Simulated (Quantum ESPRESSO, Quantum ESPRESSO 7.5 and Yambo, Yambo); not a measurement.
**Excitons of InP (P6_3mc): kernels and approximations**

How far does the k mesh set the exciton binding of InP (P6_3mc)?

Main program and level: Quantum ESPRESSO 7.5 and Yambo 5.3.0; LDA and many-body steps on it, plane waves.

Most raw output is cut from this account.

## 1. The structure

Symmetry: P6_3mc, No. 186, hexagonal system. The conventional cell has a = 4.168 Å, b = 4.168 Å, c = 6.840 Å, α = 90.00°, β = 90.00°, γ = 120.00°. Nearest to In lie 4 P at 2.55 to 2.56 Å. Nearest to P lie 4 In at 2.55 to 2.56 Å. Farther neighbours are not listed.

The cell and positions are those that the Materials Project relaxed with its own functionals (PBE, PBE+U or r2SCAN), kept fixed. This is not the form that InP usually takes at ambient conditions.

## 2. Empty states on the mesh, 6×6×4 mesh, 96 bands

This step: Quantum ESPRESSO 7.5; DFT, LDA, plane waves, norm-conserving pseudopotentials.

The sums over transitions need many empty states on a uniform mesh; this step solves for them.

pw.in

```
&control
  calculation = 'nscf'
  prefix = 'x'
  outdir = 'o'
  pseudo_dir = 'pseudo'
/
&system
  ibrav = 0
  nat = 4
  ntyp = 2
  ecutwfc = 80.0
  nbnd = 96
  force_symmorphic = .true.
/
&electrons
  conv_thr = 1e-9
  electron_maxstep = 80
  diago_full_acc = .true.
  diago_thr_init = 5e-6
/
ATOMIC_SPECIES
  In 114.82 In.upf
  P 30.974 P.upf
CELL_PARAMETERS angstrom
  4.1681106533 -0.0000000000 0.0000000000
  -2.0840553266 3.6096897115 0.0000000000
  0.0000000000 0.0000000000 6.8399900700
ATOMIC_POSITIONS crystal
  In 0.6666666667 0.3333333333 0.5001962500
  In 0.3333333333 0.6666666667 0.0001962500
  P 0.6666666667 0.3333333333 0.8748047500
  P 0.3333333333 0.6666666667 0.3748047500
K_POINTS automatic
  6 6 4 0 0 0
```

Command:

```bash
$ OMP_NUM_THREADS=1 mpirun -n 4 pw.x -nk 4 -in pw.in > pw.out
```

Run time: 35 s. Hardware: 4 MPI ranks of Arm Neoverse V1, shared host; peak memory 0.53 GiB; 2.3 min of CPU time.

This step gave:

```
gap                                                           : 0.4168 eV
k of the valence top                                          : 0, 0, 0
k of the conduction bottom                                    : 0, 0, 0
least direct gap                                              : 0.4168 eV
k points computed                                             : 24
lowest point of the top converged band, above the valence top : 37.32 eV
```

On this mesh the gap is 0.417 eV.

The density comes from a self-consistent run that is not shown.

## 3. Conversion and set-up

This step: Yambo 5.3.0; conversion and set-up on LDA, plane waves, norm-conserving pseudopotentials.

The states are converted to the many-body program's format and the q mesh is built.

Command:

```bash
$ (cd o/x.save; p2y > p2y.log; mv SAVE ../..); yambo > setup.log
```

## 4. Screening and self-energy, 6×6×4 mesh, 96 bands, screening to 88.4 eV

Now the one-shot GW correction: screening in the RPA, then the self-energy of the levels asked for.

This step: G0W0 on LDA, plane waves, norm-conserving pseudopotentials.

gw1.in

```
HF_and_locXC
gw0
dyson
ppa
em1d
rim_cut
RandQpts= 1000000
RandGvec= 1 RL
EXXRLvcs= 80 Ry
VXCRLvcs= 320 Ry
Chimod= "HARTREE"
% BndsRnXp
 1 | 96 |
%
NGsBlkXp= 6.5 Ry
% LongDrXp
 1 | 1 | 1 |
%
% GbndRnge
 1 | 96 |
%
DysSolver= "n"
ExtendOut
PPAPntXp= 27.21138 eV
% QPkrange
 1 | 1 | 25 | 28 |
%
```

Command:

```bash
$ OMP_NUM_THREADS=1 mpirun -n 4 yambo -F gw1.in -J gw1 -C gw1 > gw1.log
```

Numbers from this step:

```
G0W0 gap on the points computed              : 1.304 eV
starting gap on the mesh                     : 0.4168 eV
k of the valence top                         : 0, 0, 0
k of the conduction bottom                   : 0, 0, 0
least direct G0W0 gap on the computed points : 1.304 eV
```

The gap on the mesh goes from 0.42 eV to 1.30 eV, a correction of +0.89 eV.

The gap opens by 0.887 eV; the next steps shift the empty bands rigidly by 0.887 eV.

## 5. Empty states on the mesh, 6×6×4 mesh, 50 bands

This step: Quantum ESPRESSO 7.5; DFT, LDA, plane waves, norm-conserving pseudopotentials.

pw.in: that of step 2 with these lines changed.

```diff
@@ -11,3 +11,3 @@
   ecutwfc = 80.0
-  nbnd = 96
+  nbnd = 50
   force_symmorphic = .true.
```

Command:

```bash
$ OMP_NUM_THREADS=1 mpirun -n 4 pw.x -nk 4 -in pw.in > pw.out
```

Run time: 16 s. Hardware: 4 MPI ranks; peak memory 0.4 GiB; 62 s of CPU time.

Numbers from this step:

```yaml
gap: 0.4168 eV
k_of_the_valence_top: 0, 0, 0
k_of_the_conduction_bottom: 0, 0, 0
least_direct_gap: 0.4168 eV
k_points_computed: 24
lowest_point_of_the_top_converged_band_above_the_valence_top: 15.90 eV
```

On this mesh the gap is 0.417 eV.

## 6. Conversion and set-up

This step: Yambo 5.3.0; conversion and set-up on LDA, plane waves, norm-conserving pseudopotentials.

Command:

```bash
$ (cd o/x.save; p2y > p2y.log; mv SAVE ../..); yambo > setup.log
```

## 7. Excitons

Optical absorption needs the electron-hole interaction, solved here in a basis of vertical transitions on the mesh.

This step: Bethe-Salpeter equation on LDA with a scissors shift, plane waves, norm-conserving pseudopotentials.

bse3.in

```
optics
bss
bse
em1s
dipoles
rim_cut
RandQpts= 1000000
RandGvec= 1 RL
Chimod= "HARTREE"
BSKmod= "SEX"
BSEmod= "resonant"
BSSmod= "d"
BSENGexx= 20 Ry
BSENGBlk= 4 Ry
% BSEQptR
 1 | 1 |
%
% BSEBands
 21 | 30 |
%
% BEnRange
 0 | 4 | eV
%
% BDmRange
 0.1 | 0.1 | eV
%
BEnSteps= 81
% BLongDir
 1 | 0 | 0 |
%
% BndsRnXs
 9 | 50 |
%
NGsBlkXs= 4 Ry
% LongDrXs
 1 | 1 | 1 |
%
% KfnQP_E
 0.887 | 1.0 | 1.0 |
%
WRbsWF
FFTGvecs= 36 Ry
```

Command:

```bash
$ OMP_NUM_THREADS=1 mpirun -n 4 yambo -F bse3.in -J bse3 -C bse3 > bse3.log
```

Numbers from this step:

```yaml
transitions_in_the_window: 3456
direct_gap_of_the_transition_levels: 1.304 eV
lowest_state: 1.266 eV
first_strong_exciton_over_a_fiftieth_of_the_strongest_listed: 1.266 eV
binding_of_the_lowest_state_below_the_direct_gap: 0.03820 eV
coulomb_term_of_one_mesh_cell: 0.05289 eV
```

The binding is 0.72 times the screened Coulomb term of one mesh cell (0.05 eV), so it is not shown settled.

The lowest state lies at 1.266 eV, 0.038 eV under the direct gap.

Lines within 3 meV are set at the lowest of them, and the highest group, which the list may cut short, is left out. Lines of the exciton spectrum (strongest = 100):

| position (eV) | lines merged | strength, relative |
| --- | --- | --- |
| 1.266 | 2 | 100 |
| 1.375 | 1 | 0.0 |
| 1.845 | 2 | 0.0 |
| 1.966 | 1 | 0.0 |
| 2.183 | 2 | 0.0 |
| 2.199 | 2 | 0.0 |
| 2.288 | 2 | 0.0 |
| 2.588 | 2 | 16 |
| 2.599 | 2 | 0.0 |
| 2.839 | 2 | 27 |
| 2.895 | 3 | 7.6 |

Field along x; broadening 0.1 eV; transition window only. Limits: finite bands, cutoff and mesh; mesh may overstate the screening; no spin-orbit coupling; exciton not shown settled in the k mesh. The ε₂ by photon energy; read off at these points:

```csv
photon energy (eV),BSE,no electron-hole interaction
0.00,0.508,0.445
0.15,0.631,0.548
0.30,0.810,0.698
0.40,0.981,0.839
0.55,1.37,1.16
0.70,2.10,1.73
0.85,3.66,2.90
0.95,5.99,4.55
1.10,17.1,11.7
1.25,61.9,46.0
1.40,22.8,30.9
1.50,10.1,12.5
1.65,4.48,4.90
1.80,2.74,2.74
1.95,2.12,1.93
2.05,2.01,1.70
2.20,2.25,1.66
2.35,3.40,2.07
2.50,8.47,3.90
2.60,14.2,7.73
2.75,15.4,7.45
2.85,24.7,11.8
2.90,21.8,16.7
3.05,9.23,13.7
3.15,6.68,6.97
3.30,10.4,5.78
3.45,12.9,8.33
3.60,15.8,8.56
3.65,17.7,10.4
3.70,16.9,12.2
3.85,13.8,8.74
4.00,27.9,13.1
```

The program warns that the window of bands cuts a degenerate level, which breaks the symmetry of states and spectrum.

## 8. Triplet (no exchange term)

bse4.in, as its differences from bse3.in of step 7:

```diff
@@ -12,3 +12,3 @@
 BSSmod= "d"
-BSENGexx= 20 Ry
+BSENGexx= 1 RL
 BSENGBlk= 4 Ry
```

Command:

```bash
$ OMP_NUM_THREADS=1 mpirun -n 4 yambo -F bse4.in -J bse4,bse3_W -C bse4 > bse4.log
```

The lowest triplet lies at 1.259 eV; without spin-orbit coupling triplets are dark, so no spectrum is read.

The program warns that the window of bands cuts a degenerate level, which breaks the symmetry of states and spectrum.

## 9. Empty states on the mesh, 9×9×4 mesh, 50 bands

This step: Quantum ESPRESSO 7.5; DFT, LDA, plane waves, norm-conserving pseudopotentials.

pw.in: that of step 5 with these lines changed.

```diff
@@ -33,2 +33,2 @@
 K_POINTS automatic
-  6 6 4 0 0 0
+  9 9 4 0 0 0
```

Command:

```bash
$ OMP_NUM_THREADS=1 mpirun -n 4 pw.x -nk 4 -in pw.in > pw.out
```

The job ended after 28 s (4 MPI ranks; peak memory 0.4 GiB; 1.9 min of CPU time).

This step gave:

- gap: 0.4168 eV
- k of the valence top: 0, 0, 0
- k of the conduction bottom: 0, 0, 0
- least direct gap: 0.4168 eV
- k points computed: 43
- lowest point of the top converged band, above the valence top: 15.90 eV

On this mesh the gap is 0.417 eV.

## 10. Conversion and set-up

This step: Yambo 5.3.0; conversion and set-up on LDA, plane waves, norm-conserving pseudopotentials.

Command:

```bash
$ (cd o/x.save; p2y > p2y.log; mv SAVE ../..); yambo > setup.log
```

## 11. k mesh (9×9×4)

This step: Bethe-Salpeter equation on LDA with a scissors shift, plane waves, norm-conserving pseudopotentials.

bse6.in, as its differences from bse4.in of step 8:

```diff
@@ -12,3 +12,3 @@
 BSSmod= "d"
-BSENGexx= 1 RL
+BSENGexx= 20 Ry
 BSENGBlk= 4 Ry
@@ -18,3 +18,3 @@
 % BSEBands
- 21 | 30 |
+ 22 | 28 |
 %
```

Command:

```bash
$ OMP_NUM_THREADS=1 mpirun -n 4 yambo -F bse6.in -J bse6 -C bse6 > bse6.log
```

This step gave:

* transitions in the window: 3240
* direct gap of the transition levels: 1.304 eV
* lowest state: 1.253 eV
* first strong exciton (over a fiftieth of the strongest listed): 1.253 eV
* binding of the lowest state below the direct gap: 0.05035 eV
* Coulomb term of one mesh cell: 0.06491 eV

The binding is 0.78 times the screened Coulomb term of one mesh cell (0.06 eV), so it is not shown settled.

The lowest state lies at 1.253 eV, 0.050 eV under the direct gap.

Field along x; broadening 0.1 eV; transition window only. Limits: finite bands, cutoff and mesh; no spin-orbit coupling; exciton not shown settled in the k mesh. The ε₂ by photon energy; read off at these points:

| photon energy (eV) | BSE | no electron-hole interaction |
| --- | --- | --- |
| 0.00 | 0.265 | 0.229 |
| 0.15 | 0.324 | 0.278 |
| 0.30 | 0.410 | 0.347 |
| 0.40 | 0.491 | 0.412 |
| 0.55 | 0.678 | 0.558 |
| 0.70 | 1.02 | 0.816 |
| 0.85 | 1.77 | 1.34 |
| 0.95 | 2.90 | 2.08 |
| 1.10 | 8.49 | 5.25 |
| 1.25 | 28.0 | 20.5 |
| 1.40 | 9.11 | 13.8 |
| 1.50 | 4.25 | 5.64 |
| 1.65 | 2.07 | 2.31 |
| 1.80 | 1.44 | 1.40 |
| 1.95 | 1.34 | 1.13 |
| 2.05 | 1.54 | 1.15 |
| 2.20 | 2.90 | 1.65 |
| 2.35 | 6.28 | 4.23 |
| 2.50 | 4.92 | 3.57 |
| 2.60 | 6.21 | 4.26 |
| 2.75 | 6.38 | 3.57 |
| 2.85 | 10.5 | 4.89 |
| 2.90 | 10.4 | 6.52 |
| 3.05 | 7.67 | 6.57 |
| 3.15 | 10.1 | 5.17 |
| 3.30 | 11.9 | 7.50 |
| 3.45 | 11.6 | 8.30 |
| 3.60 | 15.2 | 8.55 |
| 3.70 | 19.9 | 9.96 |
| 3.75 | 20.7 | 11.3 |
| 3.85 | 15.5 | 17.0 |
| 4.00 | 16.0 | 13.0 |

The window of bands is narrower than in the first exciton run, so this row is not like for like with it.

The program warns that the window of bands cuts a degenerate level, which breaks the symmetry of states and spectrum.

## 12. Triplet (no exchange term)

bse7.in, as its differences from bse6.in of step 11:

```diff
@@ -12,3 +12,3 @@
 BSSmod= "d"
-BSENGexx= 20 Ry
+BSENGexx= 1 RL
 BSENGBlk= 4 Ry
```

Command:

```bash
$ OMP_NUM_THREADS=1 mpirun -n 4 yambo -F bse7.in -J bse7,bse6_W -C bse7 > bse7.log
```

The lowest triplet lies at 1.250 eV; without spin-orbit coupling triplets are dark, so no spectrum is read.

The program warns that the window of bands cuts a degenerate level, which breaks the symmetry of states and spectrum.

## 13. Empty states on the mesh, 9×9×6 mesh, 50 bands

This step: Quantum ESPRESSO 7.5; DFT, LDA, plane waves, norm-conserving pseudopotentials.

pw.in: that of step 9 with these lines changed.

```diff
@@ -33,2 +33,2 @@
 K_POINTS automatic
-  9 9 4 0 0 0
+  9 9 6 0 0 0
```

Command:

```bash
$ OMP_NUM_THREADS=1 mpirun -n 4 pw.x -nk 4 -in pw.in > pw.out
```

Run time: 41 s. Hardware: 4 MPI ranks; peak memory 0.4 GiB.

This step gave:

```yaml
gap: 0.4168 eV
k_of_the_valence_top: 0, 0, 0
k_of_the_conduction_bottom: 0, 0, 0
least_direct_gap: 0.4168 eV
k_points_computed: 62
lowest_point_of_the_top_converged_band_above_the_valence_top: 15.90 eV
```

On this mesh the gap is 0.417 eV.

## 14. Conversion and set-up

This step: Yambo 5.3.0; conversion and set-up on LDA, plane waves, norm-conserving pseudopotentials.

Command:

```bash
$ (cd o/x.save; p2y > p2y.log; mv SAVE ../..); yambo > setup.log
```

## 15. k mesh (9×9×6)

This step: Bethe-Salpeter equation on LDA with a scissors shift, plane waves, norm-conserving pseudopotentials.

bse9.in, as its differences from bse7.in of step 12:

```diff
@@ -12,3 +12,3 @@
 BSSmod= "d"
-BSENGexx= 1 RL
+BSENGexx= 20 Ry
 BSENGBlk= 4 Ry
@@ -18,3 +18,3 @@
 % BSEBands
- 22 | 28 |
+ 24 | 28 |
 %
```

Command:

```bash
$ OMP_NUM_THREADS=1 mpirun -n 4 yambo -F bse9.in -J bse9 -C bse9 > bse9.log
```

This step gave:

```yaml
transitions_in_the_window: 2916
direct_gap_of_the_transition_levels: 1.304 eV
lowest_state: 1.250 eV
first_strong_exciton_over_a_fiftieth_of_the_strongest_listed: 1.250 eV
binding_of_the_lowest_state_below_the_direct_gap: 0.05340 eV
coulomb_term_of_one_mesh_cell: 0.06665 eV
```

The binding is 0.80 times the screened Coulomb term of one mesh cell (0.07 eV), so it is not shown settled.

The lowest state lies at 1.250 eV, 0.053 eV under the direct gap.

The window of bands is narrower than in the first exciton run, so this row is not like for like with it.

The program warns that the window of bands cuts a degenerate level, which breaks the symmetry of states and spectrum.

## 16. Triplet (no exchange term)

bse10.in, as its differences from bse9.in of step 15:

```diff
@@ -12,3 +12,3 @@
 BSSmod= "d"
-BSENGexx= 20 Ry
+BSENGexx= 1 RL
 BSENGBlk= 4 Ry
```

Command:

```bash
$ OMP_NUM_THREADS=1 mpirun -n 4 yambo -F bse10.in -J bse10,bse9_W -C bse10 > bse10.log
```

The lowest triplet lies at 1.248 eV; without spin-orbit coupling triplets are dark, so no spectrum is read.

The program warns that the window of bands cuts a degenerate level, which breaks the symmetry of states and spectrum.

## 17. Empty states on the mesh, 12×12×8 mesh, 50 bands

This step: Quantum ESPRESSO 7.5; DFT, LDA, plane waves, norm-conserving pseudopotentials.

pw.in: that of step 13 with these lines changed.

```diff
@@ -33,2 +33,2 @@
 K_POINTS automatic
-  9 9 6 0 0 0
+  12 12 8 0 0 0
```

Command:

```bash
$ OMP_NUM_THREADS=1 mpirun -n 4 pw.x -nk 4 -in pw.in > pw.out
```

Wall time 80 s (4 MPI ranks); peak memory 0.41 GiB; 5.3 min of CPU time.

This step gave:

```yaml
gap: 0.4168 eV
k_of_the_valence_top: 0, 0, 0
k_of_the_conduction_bottom: 0, 0, 0
least_direct_gap: 0.4168 eV
k_points_computed: 131
lowest_point_of_the_top_converged_band_above_the_valence_top: 15.90 eV
```

On this mesh the gap is 0.417 eV.

[end of part 1 of 2]

[Paths, hosts, dates, memory and timing lines, banners, echoed tables and standing remarks are left out of the program output.]

[Logs are printed without paths, hosts, clocks, repeated set-up lines and the standing remarks that a program may print on its own settings, such as how far it seeks lower states.]

[Runs of the session that timed out or met a known fault of the program may be left out.]

[Hosts, paths, dates, database ids (printed as entryN), source tags and the programs' standing remarks are cut or masked in the printed files.]
